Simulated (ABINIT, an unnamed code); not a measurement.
# TlCl (Pm-3m): one GW calculation in two programs, part 2 of 2

Aim: repeat a many-body step on TlCl (Pm-3m) in a second program.

ABINIT 10.8.3 and the unnamed code; PBE and many-body steps on it, plane waves. Known limits of the many-body steps: not at the basis limit; no spin-orbit coupling; coarse k mesh.

So far. Step 4 (ABINIT, norm-conserving, Godby-Needs plasmon pole): The gap on the mesh goes from 2.08 eV to 3.22 eV, a correction of +1.14 eV. Step 5 (unnamed code, norm-conserving, Godby-Needs plasmon pole): Against G0W0 in ABINIT (4×4×4 mesh, 82 bands, screening to 141.5 eV, Godby-Needs plasmon pole), the gap moves by +0.002 eV.

The database entry behind the starting cell differs from later determinations by our own check (0.1 to 0.3 % short, probably kX units), so it need not match the best structure at ambient conditions.

**6. The unnamed code, PAW, contour deformation**

This step: G0W0 on PBE, plane waves, PAW.

input.yaml

```yaml
crystal:
  lattice:
    - [3.834, 0.0, 0.0]
    - [0.0, 3.834, 0.0]
    - [0.0, 0.0, 3.834]
  atoms:
    - { symbol: Tl, position: [0.0, 0.0, 0.0] }
    - { symbol: Cl, position: [0.5, 0.5, 0.5] }
kpoints:
  mp_grid: { grid: [4, 4, 4] }
hamiltonian:
  xc: pbe
scf:
  occupations: { method: fixed }
gw:
  n_empty_bands: 68
  ecut_chi: 141.5
  qp_bands: [v2, c2]
  qp_kpoints: [[0.5, 0.0, 0.0], [0.0, 0.0, 0.0]]
  screening: { model: contour_deformation }
```

Run with:

```
> dft run input.yaml --threads 4 --pin off --max-ram 7372MiB --backend cpu --events-out ev --progress --plain --runs-dir out
```

Numbers of over 12 decimals in the logs are rounded to 6 here.

What it wrote:

```text
[...]
Crystal: 2 atoms, lattice volume = 56.358 Å³
Basis set: ecut = 420 eV, 1141 PW (Γ)
Bands: 14, of which v1, the nominal top of the filled ones, is band 10 counted from 1 (9 counted from 0)
Symmetry: 48 space group operations
[...]
k-points: 10 of 64
[...]
SCF iter   1: F=—  HF=-12525.592368 eV  |F-HF|=—  |Δ(HF+E_count)|=         —  Δρ=4.25e-4  dr2=8.17e-5  ethr=1.77e-3  ⟨swp⟩=4.3  Hψ=640  notcnv=0  defer=13
[...]
SCF iter   7: F=-12525.591452 eV  HF=-12525.591453 eV  |F-HF|=2.31e-8  |Δ(HF+E_count)|=   9.70e-8  Δρ=5.71e-6  dr2=2.93e-8  ethr=5.00e-10  ⟨swp⟩=5.0  Hψ=618  notcnv=0
SCF 1 converged in 7 iterations: F = -12525.591452 eV  dr2 = 2.93e-8
[...]
NSCF: frozen V_eff on 10 k-points
G₀W₀ screening: q 1/10
[... further progress lines ...]
SCF converged after 7 iterations
Free energy (F): -12525.591452 eV
[...]
Internal energy: -12525.591452 eV  (E = F + TS)
E sigma→0 (E₀):  -12525.591452 eV
Fermi energy:    5.222502 eV
[...]
--- Band table (eV; the first three rows and the last of 10) ---
  k-point 0: bands = [... 6 lower, 0.6616, 3.6906, 3.6906, 3.6906, 13.0092, 13.0092, 13.0349, 13.0349]
  k-point 1: bands = [... 6 lower, 0.1935, 3.8983, 3.8983, 4.1997, 9.6538, 12.3943, 12.3943, 13.3698]
  k-point 2: bands = [... 6 lower, -0.2287, 4.1231, 4.1231, 5.2225, 7.2931, 11.7679, 11.7679, 13.9376]
  k-point 9: bands = [... 6 lower, 3.0642, 3.2005, 3.2005, 3.2005, 7.7495, 7.7495, 7.7495, 18.0540]
--- G₀W₀: contour deformation, 6 samples at zero and on the imaginary axis and 2 off it, 64 q-points, 68 empty bands' worth ---
[...]
0     9      3.6906   -20.1272     3.5872   -15.8437  0.7165     2.9796     2.9944  root
     0    10      3.6906   -20.1272     3.5872   -15.8437  0.7165     2.9796     2.9944  root
     0    11     13.0092    -5.1316    -4.0836    -9.5827  0.7904    13.3790    13.3767  root
     0    12     13.0092    -5.1316    -4.0836    -9.5827  0.7904    13.3790    13.3767  root
     2     9      4.1231   -21.0083     3.5028   -16.8400  0.7225     3.4455     3.4576  root
     2    10      5.2225   -19.9493     2.0449   -17.3078  0.7578     4.6188     4.6259  root
     2    11      7.2931    -6.8576    -3.1028   -10.3560  0.8084     7.6911     7.6887  root
     2    12     11.7679    -6.6110    -3.9335   -11.3114  0.7803    12.5511    12.5347  root
```

Elapsed: 3.3 s, on 4 threads of Arm Neoverse V1, shared host; peak memory 0.39 GiB; 12 s of CPU time.

Numbers from this step:

| Quantity | Value |
| --- | --- |
| G0W0 gap on the points computed | 3.063 eV |
| starting gap on the mesh | 2.071 eV |
| Z at the valence top | 0.7578 |
| Z at the conduction bottom | 0.8084 |
| k of the valence top | 0, 0, -0.5 |
| k of the conduction bottom | 0, 0, -0.5 |
| gap by the linearised equation | 3.072 eV |

Against G0W0 in ABINIT (4×4×4 mesh, 82 bands, screening to 141.5 eV, Godby-Needs plasmon pole), the gap moves by −0.160 eV.

**7. The unnamed code, norm-conserving, contour deformation**

This step: G0W0 on PBE, plane waves, norm-conserving pseudopotentials.

Changes to input.yaml since step 6:

```diff
@@ -12,2 +12,3 @@
   xc: pbe
+  pseudopotentials: { kind: nc, accuracy: stringent }
 scf:
@@ -20 +21,4 @@
   screening: { model: contour_deformation }
+  pair_densities: pseudo
+basis:
+  ecutwfc: 925.19
```

What it wrote:

```text
[...]
Crystal: 2 atoms, lattice volume = 56.358 Å³
Basis set: ecut = 925.19 eV, 3695 PW (Γ)
Bands: 18, of which v1, the nominal top of the filled ones, is band 14 counted from 1 (13 counted from 0)
Symmetry: 48 space group operations
[...]
k-points: 10 of 64
[...]
0    15     14.4360    -4.4834    -4.0584    -8.9404  0.7930    14.8384    14.8346  root
     0    16     14.4360    -4.4834    -4.0584    -8.9404  0.7930    14.8384    14.8346  root
     2    13      5.5475   -18.8154     3.5051   -14.4724  0.7210     4.6898     4.7097  root
     2    14      6.6402   -17.5955     2.0756   -14.7500  0.7564     5.8580     5.8704  root
     2    15      8.7174    -5.7961    -3.1089    -9.2783  0.8083     9.0927     9.0906  root
     2    16     13.1913    -5.6085    -3.9192   -10.2673  0.7797    13.9461    13.9308  root
[key lines of the parts left out:]
SCF converged after 7 iterations
Free energy (F): -5647.101404 eV
Fermi energy:    6.640238 eV
```

Run time: 7.4 s. Hardware: 4 threads; peak memory 0.47 GiB.

This step gave:

```
G0W0 gap on the points computed : 3.220 eV
starting gap on the mesh        : 2.077 eV
k of the valence top            : 0, 0, -0.5
k of the conduction bottom      : 0, 0, -0.5
gap by the linearised equation  : 3.235 eV
```

Against G0W0 in the unnamed code (4×4×4 mesh, 78 bands, screening to 141.5 eV, contour deformation), the gap moves by +0.157 eV.

**8. Side by side**

Times are wall times on the hardware named with each run, good to a factor of about two. A run's time includes the screening step that it read.

| run | mesh | bands | screening cutoff (eV) | DFT gap (eV) | gap on the mesh (eV) | direct (eV) | ε∞ used | time |
| --- | --- | --- | --- | --- | --- | --- | --- | --- |
| ABINIT, norm-conserving, Godby-Needs plasmon pole | 4×4×4 | 82 | 141.5 | 2.082 | 3.223 | 3.223 | 5.51 | - |
| unnamed code, norm-conserving, Godby-Needs plasmon pole | 4×4×4 | 82 | 141.5 | 2.077 | 3.225 | - | 5.52 | 6.2 s |
| unnamed code, PAW, contour deformation | 4×4×4 | 78 | 141.5 | 2.071 | 3.063 | - | 5.54 | 3.3 s |
| unnamed code, norm-conserving, contour deformation | 4×4×4 | 82 | 141.5 | 2.077 | 3.220 | - | 5.52 | 7.4 s |

**9. Outcome**

| Quantity | Value |
| --- | --- |
| ABINIT, norm-conserving, Godby-Needs plasmon pole | 3.223 eV |
| unnamed code, norm-conserving, Godby-Needs plasmon pole | 3.225 eV |
| unnamed code, PAW, contour deformation | 3.063 eV |
| unnamed code, norm-conserving, contour deformation | 3.220 eV |
| known limits | not at the basis limit; no spin-orbit coupling; coarse k mesh |

**Reading.** The unnamed code, norm-conserving, Godby-Needs plasmon pole lies +0.002 eV from ABINIT, norm-conserving, Godby-Needs plasmon pole; the starts differ by −0.004 eV and the shifts by +0.007 eV. The unnamed code solves the quasiparticle equation for its root while ABINIT linearises it; linearised, the unnamed code gives 3.229 eV, +0.006 eV from ABINIT. The unnamed code, PAW, contour deformation lies −0.160 eV from ABINIT, norm-conserving, Godby-Needs plasmon pole; the starts differ by −0.011 eV and the shifts by −0.149 eV. The unnamed code solves the quasiparticle equation for its root while ABINIT linearises it; linearised, the unnamed code gives 3.072 eV, −0.151 eV from ABINIT. The unnamed code, norm-conserving, contour deformation lies −0.003 eV from ABINIT, norm-conserving, Godby-Needs plasmon pole; the starts differ by −0.004 eV and the shifts by +0.002 eV. The unnamed code solves the quasiparticle equation for its root while ABINIT linearises it; linearised, the unnamed code gives 3.235 eV, +0.012 eV from ABINIT. Rows with PAW differ in potentials and in the treatment of core-valence exchange; only pairs with norm-conserving files and the same frequency model test the programs themselves. The unnamed code builds its density on the GW mesh itself and its time holds the whole chain; ABINIT read a density from a denser mesh. Bands and cutoff are finite, so the gap is not at the basis limit. The miss can reach some tenths of an eV and take either sign; the mesh is an error of its own. In the G0W0 runs levels were corrected at 2 k points alone, so a gap called «on the mesh» is the least over those, and an edge elsewhere would be missed. The 4×4×4 mesh is coarse for this cell (its supercell is 15 Å along the shortest edge). The RPA ε∞ on it, from the PBE start, is 5.52; such meshes misread the long-range screening, most where the gap is narrow. Where an edge is built on 6p states of lead, bismuth or thallium, scalar-relativistic gaps usually stand too wide, by a few tenths to over one eV. The many-body steps are scalar-relativistic: spin-orbit coupling is not in them.

[Paths, hosts, dates, memory and timing lines, banners, echoed tables and standing remarks are left out of the program output.]

[Logs are printed without paths, hosts, clocks, repeated set-up lines and the standing remarks that a program may print on its own settings, such as how far it seeks lower states.]

[Runs of the session that timed out or met a known fault of the program may be left out.]

[Hosts, paths, dates, database ids (printed as entryN), source tags and the programs' standing remarks are cut or masked in the printed files.]

[G0W0 gaps are taken among the corrected bands and points alone; a level outside them can change the order at an edge.]

[Where the unnamed code stands beside ABINIT at settings called matched, ABINIT's density can come from a denser mesh and the files from another edition; pairs whose starting gaps differed by over 0.03 eV were left out, so agreement reads better than it is.]
